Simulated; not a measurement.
# Magnetic state of GdBPd3 from several starts

Wanted: the moments of GdBPd3 and the energy of each order that was tried.

Main program and level: unnamed code; LDA with U = 6 eV on Gd f; plane-wave spin-polarised DFT, collinear, default PAW files, self-consistent single point.

### Step 1. The structure

It takes space group Pm-3m (No. 221, cubic). Conventional cell: a = 4.146 Å, b = 4.146 Å, c = 4.146 Å, α = 90.00°, β = 90.00°, γ = 90.00°. Nearest to Gd lie 12 Pd at 2.93 Å and 8 B at 3.59 Å. B has 6 Pd at 2.07 Å and 8 Gd at 3.59 Å nearest. Nearest to Pd lie 2 B at 2.07 Å and 8 Pd at 2.93 Å and 4 Gd at 2.93 Å. Farther neighbours are not listed.

Structure file:

```cif
data_structure
_symmetry_space_group_name_H-M 'P 1'
_symmetry_Int_Tables_number 1
_cell_length_a 4.1460
_cell_length_b 4.1460
_cell_length_c 4.1460
_cell_angle_alpha 90.000
_cell_angle_beta 90.000
_cell_angle_gamma 90.000
_cell_volume 71.27
loop_
_atom_site_label
_atom_site_type_symbol
_atom_site_fract_x
_atom_site_fract_y
_atom_site_fract_z
_atom_site_occupancy
Gd1 Gd 0.00000 0.00000 0.00000 1
B2 B 0.50000 0.50000 0.50000 1
Pd3 Pd 0.00000 0.50000 0.50000 1
Pd4 Pd 0.50000 0.00000 0.50000 1
Pd5 Pd 0.50000 0.50000 0.00000 1
```

### Step 2. Order 1, typed as ferro +

A self-consistent run from these starting moments shows which magnetic state they lead to.

All moments start parallel, the simplest order.

The input, input.yaml:

```yaml
crystal:
  lattice:
    - [4.146, 0.0, 0.0]
    - [0.0, 4.146, 0.0]
    - [0.0, 0.0, 4.146]
  atoms:
    - { symbol: Gd, position: [0.0, 0.0, 0.0], spin: 7.0 }
    - { symbol: B, position: [0.5, 0.5, 0.5] }
    - { symbol: Pd, position: [0.0, 0.5, 0.5] }
    - { symbol: Pd, position: [0.5, 0.0, 0.5] }
    - { symbol: Pd, position: [0.5, 0.5, 0.0] }
magnetization:
  spin_polarized: true
kpoints:
  mp_grid: { grid: [10, 10, 10] }
hamiltonian:
  xc: lda
  hubbard:
    sites: [{ species: Gd, l: f, u_eff: 6.0 }]
    projectors: ortho-atomic
scf:
  occupations: { method: fermi_dirac, width: 0.15 }
  lower_state_search: "off"
checkpoint:
  write: ground.run
  compress: false
  write_wavefunctions: false
  write_every: 100000
```

Launch:

```console
dft run input.yaml --threads 4 --pin off --max-ram 8192MiB --backend cpu --events-out ev --progress --plain --runs-dir out
```

Numbers of over 12 decimals in the logs are rounded to 6 here.

Output:

```text
band count auto-derived: 51, from the close of a first SCF at 50 (N_el = 75.0; filled up to band 38; 50 by the electrons, moments and atoms)
Engine: dft, aarch64-unknown-linux-gnu
Pseudopotentials: kind: paw
Pseudopotential: Gd, paw, valence charge 18, recommended cutoff 420 eV (normal), Gd.paw
Pseudopotential: B, paw, valence charge 3, recommended cutoff 420 eV (normal), B.paw
Pseudopotential: Pd, paw, valence charge 18, recommended cutoff 420 eV (normal), Pd.paw
Functional definition: SPW92
  exchange = slater_x
  correlation = pw_c
Crystal: 5 atoms, lattice volume = 71.267 Å³
Basis set: ecut = 420 eV, 1357 PW (Γ)
Bands: 50, of which v1, the nominal top of the filled ones, is band 38 counted from 1 (37 counted from 0)
Symmetry: 48 space group operations
Space group: Pm-3m (ITA 221), of the structure as read, at distance tolerance 4.1e-5 Å
Magnetic group: BNS 221.92 (UNI 1594), of the structure as read, at distance tolerance 4.1e-5 Å
k-points: 56 of 1000
Non-local potential: Gd, projectors of the file, l = 0: 3, l = 1: 2, l = 2: 2, l = 3: 3
Non-local potential: B, projectors of the file, l = 0: 2, l = 1: 2, l = 2: 1
Non-local potential: Pd, projectors of the file, l = 0: 2, l = 1: 2, l = 2: 2, l = 3: 1
PAW form: soft (Blöchl's): semilocal exchange-correlation on the pseudo side does not see the compensation charge
PAW frozen core: Gd, regenerated for the run's functional, and the local potential with it (the file was generated under x = pbe(κ = 0.804, μ = 0.219515), c = pbe(β = 0.066725))
PAW frozen core: B, regenerated for the run's functional, and the local potential with it (the file was generated under x = pbe(κ = 0.804, μ = 0.219515), c = pbe(β = 0.066725))
PAW frozen core: Pd, regenerated for the run's functional, and the local potential with it (the file was generated under x = pbe(κ = 0.804, μ = 0.219515), c = pbe(β = 0.066725))
PAW one-centre angular grid: Gd, 590 points (default); XC on 64 Gauss nodes
PAW one-centre angular grid: B, 110 points (default); XC on 64 Gauss nodes
PAW one-centre angular grid: Pd, 590 points (default); XC on 64 Gauss nodes
Initial density: superposition of atomic densities (chi_scale 0.1, normalization cell, long waves kept (reshape's long-wave potential 0.00 eV rms))
Starting moments: Σ|m| = 7 μB on 1 of 5 sites
Initial wavefunctions: pseudopotential atomic-orbital guess
Functional: x = slater, c = lda
SCF iter   1: F=—  HF=-29840.528380 eV  |F-HF|=—  |Δ(HF+E_count)|=         —  Δρ=5.65e-1 (↑3.04e-1 ↓5.65e-1)  dr2=7.53e2  dr2_m=1.98e1  M=1.301 μB ∫|m|=1.442 μB  β_m=0.30  ethr=3.10e-3  ⟨swp⟩=6.0  Hψ=18578  notcnv=0
preconditioner: auto → Kerker (q_TF=auto, 2.752 Å⁻¹)  [metal: Δε(μ)=0.001 eV  Ē_g=9.779 eV  σ=0.150 eV  W_gap=0.00  n_scr=26 (ndim 8)  ℏωp=30.8 eV  f_vac=0.000  D(μ)=6.27/eV (n_scr^D=80)]
spin=Collinear: Kerker preconditioning applied to the charge; magnetization (m = ρ↑ − ρ↓) channel mixes plain (no charge-response kernel on spin).
SCF iter   2: F=—  HF=-29896.497198 eV  |F-HF|=—  |Δ(HF+E_count)|=    5.60e1  Δρ=5.93e-1 (↑5.93e-1 ↓3.37e-1)  dr2=6.19e2  dr2_m=1.27e1  M=0.675 μB ∫|m|=0.729 μB  β_m=0.30  ethr=3.10e-3  ⟨swp⟩=11.2  Hψ=24203  notcnv=0  defer=79
SCF iter   3: F=—  HF=-29809.091776 eV  |F-HF|=—  |Δ(HF+E_count)|=    8.74e1  Δρ=3.03e-1 (↑1.91e-1 ↓3.03e-1)  dr2=7.79e0  dr2_m=3.94e1  M=6.983 μB ∫|m|=7.032 μB  β_m=1.00  ethr=3.10e-3  ⟨swp⟩=5.8  Hψ=17735  notcnv=0  defer=236
SCF iter   4: F=—  HF=-29801.453705 eV  |F-HF|=—  |Δ(HF+E_count)|=    7.64e0  Δρ=5.49e-2 (↑2.45e-2 ↓5.49e-2)  dr2=8.99e-1  dr2_m=8.27e-1  M=7.307 μB ∫|m|=7.360 μB  β_m=1.00  ethr=3.10e-3  ⟨swp⟩=4.9  Hψ=14888  notcnv=0  defer=55
SCF iter   5: F=—  HF=-29807.303307 eV  |F-HF|=—  |Δ(HF+E_count)|=    5.85e0  Δρ=7.45e-2 (↑1.26e-2 ↓7.45e-2)  dr2=5.10e0  dr2_m=7.16e-1  M=6.515 μB ∫|m|=6.559 μB  β_m=0.30  ethr=1.20e-3  ⟨swp⟩=3.3  Hψ=11176  notcnv=0  defer=47
Mixer restart at iter 5: flushing history
spin-set hold released at iteration 5 (site moments contracting): the magnetisation degrees of freedom join the quasi-Newton model from the next iteration; the mixer history was flushed
SCF iter   6: F=—  HF=-29810.081924 eV  |F-HF|=—  |Δ(HF+E_count)|=    2.78e0  Δρ=2.43e-2 (↑1.20e-2 ↓2.43e-2)  dr2=1.10e0  dr2_m=3.51e-2  M=7.225 μB ∫|m|=7.265 μB  β_m=0.46  ethr=1.20e-3  ⟨swp⟩=4.2  Hψ=12392  notcnv=1  defer=64
SCF iter   7: F=—  HF=-29812.079769 eV  |F-HF|=—  |Δ(HF+E_count)|=    2.00e0  Δρ=1.17e-2 (↑2.49e-3 ↓1.17e-2)  dr2=1.30e-1  dr2_m=2.77e-2  M=7.225 μB ∫|m|=7.265 μB  β_m=0.73  ethr=1.20e-3  ⟨swp⟩=3.1  Hψ=10887  notcnv=0  defer=68
SCF iter   8: F=—  HF=-29813.063822 eV  |F-HF|=—  |Δ(HF+E_count)|=   9.84e-1  Δρ=1.14e-2 (↑4.36e-3 ↓1.14e-2)  dr2=3.78e-2  dr2_m=3.66e-2  M=7.221 μB ∫|m|=7.259 μB  β_m=0.67  ethr=1.73e-4  ⟨swp⟩=3.0  Hψ=10991  notcnv=0  defer=59
SCF iter   9: F=—  HF=-29813.088293 eV  |F-HF|=—  |Δ(HF+E_count)|=   2.45e-2  Δρ=5.43e-3 (↑2.06e-3 ↓5.43e-3)  dr2=1.09e-2  dr2_m=7.99e-3  M=7.219 μB ∫|m|=7.257 μB  β_m=0.84  ethr=5.04e-5  ⟨swp⟩=2.5  Hψ=10803  notcnv=0  defer=42
SCF iter  10: F=—  HF=-29813.092591 eV  |F-HF|=—  |Δ(HF+E_count)|=   4.30e-3  Δρ=2.75e-3 (↑6.11e-4 ↓2.75e-3)  dr2=3.56e-3  dr2_m=1.39e-3  M=7.218 μB ∫|m|=7.255 μB  β_m=0.92  ethr=1.45e-5  ⟨swp⟩=2.2  Hψ=8770  notcnv=0  defer=42
SCF iter  11: F=—  HF=-29813.092819 eV  |F-HF|=—  |Δ(HF+E_count)|=   2.28e-4  Δρ=1.17e-3 (↑1.95e-4 ↓1.17e-3)  dr2=1.14e-3  dr2_m=2.01e-4  M=7.217 μB ∫|m|=7.254 μB  β_m=0.96  ethr=4.75e-6  ⟨swp⟩=2.0  Hψ=8167  notcnv=0  defer=42
SCF iter  12: F=—  HF=-29813.092603 eV  |F-HF|=—  |Δ(HF+E_count)|=   2.16e-4  Δρ=6.21e-4 (↑7.80e-5 ↓6.21e-4)  dr2=3.27e-4  dr2_m=6.29e-5  M=7.216 μB ∫|m|=7.253 μB  β_m=0.98  ethr=1.52e-6  ⟨swp⟩=1.6  Hψ=6022  notcnv=0  defer=42
SCF iter  13: F=—  HF=-29813.092505 eV  |F-HF|=—  |Δ(HF+E_count)|=   9.85e-5  Δρ=2.78e-4 (↑3.61e-5 ↓2.78e-4)  dr2=7.02e-5  dr2_m=1.23e-5  M=7.216 μB ∫|m|=7.253 μB  β_m=0.99  ethr=4.36e-7  ⟨swp⟩=2.0  Hψ=6719  notcnv=0  defer=42
SCF iter  14: F=—  HF=-29813.092487 eV  |F-HF|=—  |Δ(HF+E_count)|=   1.78e-5  Δρ=7.81e-6 (↑7.40e-6 ↓7.81e-6)  dr2=1.29e-7  dr2_m=9.88e-10  M=7.215 μB ∫|m|=7.252 μB  β_m=0.99  ethr=9.36e-8  ⟨swp⟩=2.0  Hψ=8596  notcnv=0  defer=42
SCF iter  15: F=-29813.092487 eV  HF=-29813.092487 eV  |F-HF|=4.10e-9  |Δ(HF+E_count)|=   7.36e-9  Δρ=1.85e-6 (↑1.78e-6 ↓1.85e-6)  dr2=9.57e-9  dr2_m=3.02e-11  M=7.215 μB ∫|m|=7.252 μB  ethr=1.33e-10  ⟨swp⟩=7.7  Hψ=21862  notcnv=0
SCF 1, on 50 bands, converged in 15 iterations: F = -29813.092487 eV; the run's SCF on all bands comes behind
  greatest PAW one-centre occupation: 0.998 electrons in one spin orbital (limit 2), on the Gd atom at site 0 (counted from 0), in its partial waves of l = 0
The result of the SCF on 50 bands, without forces or a stress, told ahead of the SCF on all bands, whose result is the run's:
SCF converged after 15 iterations
Magnetization: 7.2151 μB (41.1075 up, 33.8925 down)
Absolute magnetization: 7.2584 μB (∫|ρ↑−ρ↓|, with the PAW one-centre terms)
Spin contamination: 0.1643 ħ² per cell (⟨S²⟩ above its minimum at these occupations)
Per-site moments (μB) at R_I (Å): [(7.034948, 1.209312), (0.00219739, 0.8551125), (0.00311227, 0.8551125), (0.00311227, 0.8551125), (0.00311227, 0.8551125)]
Free energy (F): -29813.092487 eV
Harris-Foulkes:  -29813.092487 eV  (|F-HF|=4.10e-9)
Internal energy: -29812.859260 eV  (E = F + TS)
E sigma→0 (E₀):  -29812.975873 eV
Entropy (-TS):   -0.233227 eV (-46.645 meV/atom)
Fermi energy:    20.042299 eV
--- Per-component energies (eV) ---
  E_band       = -363.761094
  E_kinetic    = 2010.391699
  E_local      = -7257.198551  (includes V_loc(G=0)·N_el)
  E_nonlocal   = 970.131676
  E_hartree    = 2988.793615
  E_xc         = -775.255286
  E_vxc        = -936.081979  (∫ρ·V_xc dr)
  E_hubbard    = 0.144942  (on-site DFT+U / exact-exchange correction)
  E_vhub       = -20.825664  (the Hubbard potential's part of the band-sum identity)
  E_paw        = -17185.840087  (= ΣΔE_a)
  E_vpaw       = -1107.767840  (= ΣTr[D̂ρ^β])
  E_aug_tail   = 0.000619  (compensation charges beyond the density's cutoff)
  E_ewald      = -10567.394955
  E_core_change = 3.367069  (= ΣΔE_core)
  E_smearing   = -0.233227  (= −TS)
  E_closure    = 0.000000  (closes the sum)
  Σ components = -29813.092487   (vs F -29813.092487, Δ=0.00e0)
--- Band table (eV; the first three rows and the last of 112) ---
  k-point 0 ↑: bands = [... 34 lower, 16.7397, 18.0818, 18.1573, 18.1573, 18.1573, 18.2424, 18.2424, 18.2424, ... 8 higher]
  k-point 1 ↑: bands = [... 34 lower, 16.7465, 17.5224, 17.5224, 18.0237, 18.1574, 18.1925, 18.8887, 18.8887, ... 8 higher]
  k-point 2 ↑: bands = [... 34 lower, 16.7624, 16.9331, 16.9331, 17.8539, 17.9373, 18.1579, 19.5093, 19.5093, ... 8 higher]
  k-point 55 ↓: bands = [... 34 lower, 20.4135, 20.9188, 20.9188, 20.9188, 22.7677, 22.7677, 22.7677, 22.7796, ... 8 higher]
Bands: 51, of which v1, the nominal top of the filled ones, is band 38 counted from 1 (37 counted from 0)
Initial density: handed on by an earlier stage of this run
Starting moments: Σ|m| = 7 μB on 1 of 5 sites; this step starts from the density that it was given
iter 1 solved again at ethr=4.77e-9 eV; its pass at ethr=3.10e-3 eV (dr2=3.58e-6 eV) is discarded
SCF iter   1: F=—  HF=-29813.092487 eV  |F-HF|=—  |Δ(HF+E_count)|=         —  Δρ=1.84e-6 (↑1.78e-6 ↓1.84e-6)  dr2=9.46e-9  dr2_m=2.58e-11  M=7.215 μB ∫|m|=7.252 μB  β_m=0.30  ethr=4.77e-9  ⟨swp⟩=4.2  Hψ=41110  notcnv=0
preconditioner: auto → Kerker (q_TF=auto, 2.752 Å⁻¹)  [metal: Δε(μ)=0.003 eV  Ē_g=10.957 eV  σ=0.150 eV  W_gap=0.00  n_scr=26 (ndim 8)  ℏωp=30.8 eV  f_vac=0.000  D(μ)=3.25/eV (n_scr^D=26)]
spin=Collinear: Kerker preconditioning applied to the charge; magnetization (m = ρ↑ − ρ↓) channel mixes plain (no charge-response kernel on spin).
SCF iter   2: F=-29813.092487 eV  HF=-29813.092487 eV  |F-HF|=1.16e-9  |Δ(HF+E_count)|=   2.86e-7  Δρ=1.39e-6 (↑1.37e-6 ↓1.39e-6)  dr2=5.49e-9  dr2_m=2.02e-11  M=7.215 μB ∫|m|=7.252 μB  ethr=1.26e-11  ⟨swp⟩=6.6  Hψ=17142  notcnv=0
SCF 2 converged in 2 iterations: F = -29813.092487 eV  dr2 = 5.49e-9
SCF converged after 17 iterations (15 of them on 50 bands)
Magnetization: 7.2151 μB (41.1075 up, 33.8925 down)
Absolute magnetization: 7.2584 μB (∫|ρ↑−ρ↓|, with the PAW one-centre terms)
Spin contamination: 0.1643 ħ² per cell (⟨S²⟩ above its minimum at these occupations)
Per-site moments (μB) at R_I (Å): [(7.034947, 1.209312), (0.00219732, 0.8551125), (0.00311233, 0.8551125), (0.00311233, 0.8551125), (0.00311233, 0.8551125)]
Free energy (F): -29813.092487 eV
Harris-Foulkes:  -29813.092487 eV  (|F-HF|=1.16e-9)
Internal energy: -29812.859260 eV  (E = F + TS)
E sigma→0 (E₀):  -29812.975874 eV
Entropy (-TS):   -0.233227 eV (-46.645 meV/atom)
Fermi energy:    20.042296 eV
--- Per-component energies (eV) ---
  E_band       = -363.761022
  E_kinetic    = 2010.391818
  E_local      = -7257.200174  (includes V_loc(G=0)·N_el)
  E_nonlocal   = 970.132323
  E_hartree    = 2988.794852
  E_xc         = -775.255207
  E_vxc        = -936.081882  (∫ρ·V_xc dr)
  E_hubbard    = 0.144939  (on-site DFT+U / exact-exchange correction)
  E_vhub       = -20.825667  (the Hubbard potential's part of the band-sum identity)
  E_paw        = -17185.840544  (= ΣΔE_a)
  E_vpaw       = -1107.767852  (= ΣTr[D̂ρ^β])
  E_aug_tail   = 0.000619  (compensation charges beyond the density's cutoff)
  E_ewald      = -10567.394955
  E_core_change = 3.367069  (= ΣΔE_core)
  E_smearing   = -0.233227  (= −TS)
  E_closure    = 0.000000  (closes the sum)
  Σ components = -29813.092487   (vs F -29813.092487, Δ=0.00e0)
--- Band table (eV; the first three rows and the last of 112) ---
  k-point 0 ↑: bands = [... 34 lower, 16.7397, 18.0818, 18.1573, 18.1573, 18.1573, 18.2424, 18.2424, 18.2424, ... 9 higher]
  k-point 1 ↑: bands = [... 34 lower, 16.7465, 17.5224, 17.5224, 18.0237, 18.1574, 18.1925, 18.8887, 18.8887, ... 9 higher]
  k-point 2 ↑: bands = [... 34 lower, 16.7623, 16.9331, 16.9331, 17.8539, 17.9373, 18.1578, 19.5093, 19.5093, ... 9 higher]
  k-point 55 ↓: bands = [... 34 lower, 20.4135, 20.9188, 20.9188, 20.9188, 22.7678, 22.7678, 22.7678, 22.7797, ... 9 higher]
Occupation matrices written to <dir>
```

Run time: 16 s. Hardware: 4 threads of Arm Neoverse V1, shared host; peak memory 0.63 GiB; 60 s of CPU time.

The column dr2 measures how far the density is from self-consistency, as an energy; F and HF (Harris–Foulkes) agree once it is small.

Site moment by atom:

| atom | site moment (μB) |
| --- | --- |
| Gd1 | 7.03 |
| B2 | 0.00 |
| Pd3 | 0.00 |
| Pd4 | 0.00 |
| Pd5 | 0.00 |

The run ends ferromagnetic, with moments up to 7.03 μB.

### Step 3. Start 2: antiferro q=(1/2,1/2,1/2) +−

Wavevectors q are in fractions of the reciprocal vectors of the first cell as typed.

Opposed moments come next; the k mesh has the same density, so that energies compare.

The cell is doubled to 10 atoms to hold this order.

input.yaml, the sections that differ from step 2:

```yaml
crystal:
  lattice:
    - [8.292, 0.0, 0.0]
    - [4.146, 4.146, 0.0]
    - [4.146, 0.0, 4.146]
  atoms:
    - { symbol: Gd, position: [0.0, 0.0, 0.0], spin: 7.0 }
    - { symbol: Gd, position: [0.5, 0.0, 0.0], spin: -7.0 }
    - { symbol: B, position: [0.75, 0.5, 0.5] }
    - { symbol: B, position: [0.25, 0.5, 0.5] }
    - { symbol: Pd, position: [0.5, 0.5, 0.5] }
    - { symbol: Pd, position: [0.0, 0.5, 0.5] }
    - { symbol: Pd, position: [0.0, 0.0, 0.5] }
    - { symbol: Pd, position: [0.5, 0.0, 0.5] }
    - { symbol: Pd, position: [0.0, 0.5, 0.0] }
    - { symbol: Pd, position: [0.5, 0.5, 0.0] }
kpoints:
  mp_grid: { grid: [5, 10, 10] }
# magnetization, hamiltonian, scf, checkpoint: as in step 2
```

Output:

```text
[...]
Crystal: 10 atoms, lattice volume = 142.534 Å³
Basis set: ecut = 420 eV, 2733 PW (Γ)
Bands: 99, of which v1, the nominal top of the filled ones, is band 75 counted from 1 (74 counted from 0)
Symmetry: 48 space group operations
[...]
k-points: 28 of 500
[...]
Starting moments: Σ|m| = 14 μB on 2 of 10 sites
Starting magnetic order: antiferromagnet; a translation exchanges its spin sublattices: spin-degenerate at every k-point
[...]
SCF iter   1: F=—  HF=-59681.238477 eV  |F-HF|=—  |Δ(HF+E_count)|=         —  Δρ=4.54e-1 (↑4.54e-1 ↓4.54e-1)  dr2=1.51e3  dr2_m=3.94e1  M=0.000 μB ∫|m|=2.882 μB  β_m=0.30  ethr=3.10e-3  ⟨swp⟩=5.4  Hψ=9042  notcnv=0  defer=8
[...]
SCF iter  16: F=-59626.183967 eV  HF=-59626.183967 eV  |F-HF|=3.78e-10  |Δ(HF+E_count)|=   1.80e-9  Δρ=4.03e-7 (↑4.03e-7 ↓4.03e-7)  dr2=1.13e-9  dr2_m=2.97e-12  M=0.000 μB ∫|m|=14.394 μB  ethr=1.03e-11  ⟨swp⟩=1.9  Hψ=7297  notcnv=0
SCF 1, on 99 bands, converged in 16 iterations: F = -59626.183967 eV; the run's SCF on all bands comes behind
[...]
SCF converged after 16 iterations
Magnetization: 0.0000 μB (75.0000 up, 75.0000 down)
Absolute magnetization: 14.3994 μB (∫|ρ↑−ρ↓|, with the PAW one-centre terms)
[...]
Per-site moments (μB) at R_I (Å): [(7.031659, 1.209312), (-7.031659, 1.209312), (-2.1100753664360662e-17, 0.855112), (2.1100753664360857e-17, 0.855112), (3.1354585634969244e-16, 0.855113), (-2.7568648452522396e-16, 0.855112), (-8.217217619836174e-16, 0.8551125), (8.217217619836174e-16, 0.8551125), (-6.256274541951438e-16, 0.8551125), (6.256274541951438e-16, 0.8551125)]
Free energy (F): -59626.183967 eV
[...]
Internal energy: -59625.715476 eV  (E = F + TS)
E sigma→0 (E₀):  -59625.949721 eV
Entropy (-TS):   -0.468491 eV (-46.849 meV/atom)
Fermi energy:    20.042015 eV
[...]
--- Band table (eV; the first three rows and the last of 56) ---
  k-point 0 ↑: bands = [... 71 lower, 18.2502, 18.2502, 18.2502, 20.3154, 20.3154, 20.3154, 20.7599, 20.7599, ... 20 higher]
  k-point 1 ↑: bands = [... 71 lower, 18.2063, 18.8983, 18.8983, 20.0611, 20.0611, 20.3434, 20.3732, 21.1006, ... 20 higher]
  k-point 2 ↑: bands = [... 71 lower, 18.1647, 19.5262, 19.5262, 19.5654, 19.8333, 19.8333, 20.4888, 21.5085, ... 20 higher]
  k-point 27 ↓: bands = [... 71 lower, 17.9728, 18.0076, 19.7622, 19.8441, 20.0998, 20.2835, 21.2266, 21.3806, ... 20 higher]
Bands: 100, of which v1, the nominal top of the filled ones, is band 75 counted from 1 (74 counted from 0)
[...]
SCF iter   2: F=-59626.183967 eV  HF=-59626.183967 eV  |F-HF|=2.26e-10  |Δ(HF+E_count)|=   1.23e-6  Δρ=3.28e-7 (↑3.28e-7 ↓3.28e-7)  dr2=7.42e-10  dr2_m=1.61e-12  M=0.000 μB ∫|m|=14.394 μB  ethr=1.00e-12  ⟨swp⟩=8.4  Hψ=10652  notcnv=0
SCF 2 converged in 2 iterations: F = -59626.183967 eV  dr2 = 7.42e-10
SCF converged after 18 iterations (16 of them on 99 bands)
Magnetization: 0.0000 μB (75.0000 up, 75.0000 down)
Absolute magnetization: 14.3994 μB (∫|ρ↑−ρ↓|, with the PAW one-centre terms)
[...]
Per-site moments (μB) at R_I (Å): [(7.031660, 1.209312), (-7.031660, 1.209312), (-1.4570773666102777e-17, 0.855112), (1.4570773666102823e-17, 0.855112), (-4.510162940922681e-17, 0.855113), (-8.593210272043042e-17, 0.855112), (-6.01887359885195e-16, 0.8551125), (6.01887359885195e-16, 0.8551125), (-1.229681628087766e-16, 0.8551125), (1.229681628087766e-16, 0.8551125)]
Free energy (F): -59626.183967 eV
[...]
Internal energy: -59625.715475 eV  (E = F + TS)
E sigma→0 (E₀):  -59625.949721 eV
Entropy (-TS):   -0.468492 eV (-46.849 meV/atom)
Fermi energy:    20.042016 eV
[...]
--- Band table (eV; the first three rows and the last of 56) ---
  k-point 0 ↑: bands = [... 71 lower, 18.2502, 18.2502, 18.2502, 20.3154, 20.3154, 20.3154, 20.7599, 20.7599, ... 21 higher]
  k-point 1 ↑: bands = [... 71 lower, 18.2063, 18.8983, 18.8983, 20.0611, 20.0611, 20.3434, 20.3732, 21.1006, ... 21 higher]
  k-point 2 ↑: bands = [... 71 lower, 18.1647, 19.5262, 19.5262, 19.5654, 19.8333, 19.8333, 20.4888, 21.5085, ... 21 higher]
  k-point 27 ↓: bands = [... 71 lower, 17.9728, 18.0076, 19.7622, 19.8441, 20.0998, 20.2835, 21.2266, 21.3806, ... 21 higher]
Occupation matrices written to <dir>
```

Wall time 20 s (4 threads); peak memory 1 GiB; 76 s of CPU time.

Site moment by atom:

| atom | site moment (μB) |
| --- | --- |
| Gd1 | 7.03 |
| Gd2 | -7.03 |
| B3 | 0.00 |
| B4 | 0.00 |
| Pd5 | 0.00 |
| Pd6 | 0.00 |
| Pd7 | 0.00 |
| Pd8 | 0.00 |
| Pd9 | 0.00 |
| Pd10 | 0.00 |

The run ends antiferromagnetic, with moments up to 7.03 μB, 0.101 meV an atom above the first run in free energy.

(Continued in part 2 of 2.)

[Logs and program files are shortened in this print: banners, set-up blocks, solver, clock and traceback lines can be left out without a mark of their own.]

[Logs are printed without paths, hosts, clocks, repeated set-up lines and the standing remarks that a program may print on its own settings, such as how far it seeks lower states.]

[Hosts, paths, dates, database ids (printed as entryN), source tags and the programs' standing remarks are cut or masked in the printed files.]

[Where a cell is said to come from a database of computed structures, the database is the Materials Project.]
